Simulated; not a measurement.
Planning a run of the program on PbI2 (P-3m1). The input:

```yaml
crystal:
  lattice:
    - [4.5574772395, 0.0, 0.0]
    - [-2.2787386198, 3.9468910666, 0.0]
    - [0.0, 0.0, 6.9603315661]
  atoms:
    - { symbol: Pb, position: [0.0, 0.0, 0.0] }
    - { symbol: I, position: [0.3333333333, 0.6666666667, 0.2712465252] }
    - { symbol: I, position: [0.6666666667, 0.3333333333, 0.7287534748] }
kpoints:
  mp_grid: { grid: [6, 6, 2] }
  band_path:
    path:
      - [0.0, 0.0, 0.0]
      - [0.5, 0.0, 0.0]
      - [0.33333333, 0.33333333, 0.0]
      - [0.0, 0.0, 0.5]
      - [0.5, 0.0, 0.5]
      - [0.33333333, 0.33333333, 0.5]
    npoints: 1
hamiltonian:
  xc: hse06
scf:
  occupations: { method: fixed }
  n_extra_bands: 5
output:
  eigenvalues: true
  write_density: true
  write_potential: true
  elf: true
  volumetric_format: npy
```

```sh
dft run input.yaml --threads 3 --pin off --max-ram 92160MiB --backend cuda --events-out ev --progress --plain --runs-dir out --devices 1 --max-vram 13GiB
```

**Question.** How long will it take on 1 × NVIDIA H100 80GB HBM3 (shared by 6 runs) with 3 threads of AMD EPYC 7R13 (Zen 3), shared host, and how much memory?

It took 40 s; on shared hardware allow 20 s to 79 s. Peak host memory was 1.5 GiB. The sizes that set the cost: 2453 plane waves a state, 14 irreducible k points and 12 SCF cycles.

Exact exchange couples every pair of k points and filled bands, so it costs far more than a semilocal run.

[Paths, hosts, dates, memory and timing lines, banners, echoed tables and standing remarks are left out of the program output.]

[Logs are printed without paths, hosts, clocks, repeated set-up lines and the standing remarks that a program may print on its own settings, such as how far it seeks lower states.]

[Runs of the session that timed out or met a known fault of the program may be left out.]

[Cells called generated may have been cut or substituted from an entry of the Crystallography Open Database or the Materials Project.]

[Hosts, paths, dates, database ids (printed as entryN), source tags and the programs' standing remarks are cut or masked in the printed files.]
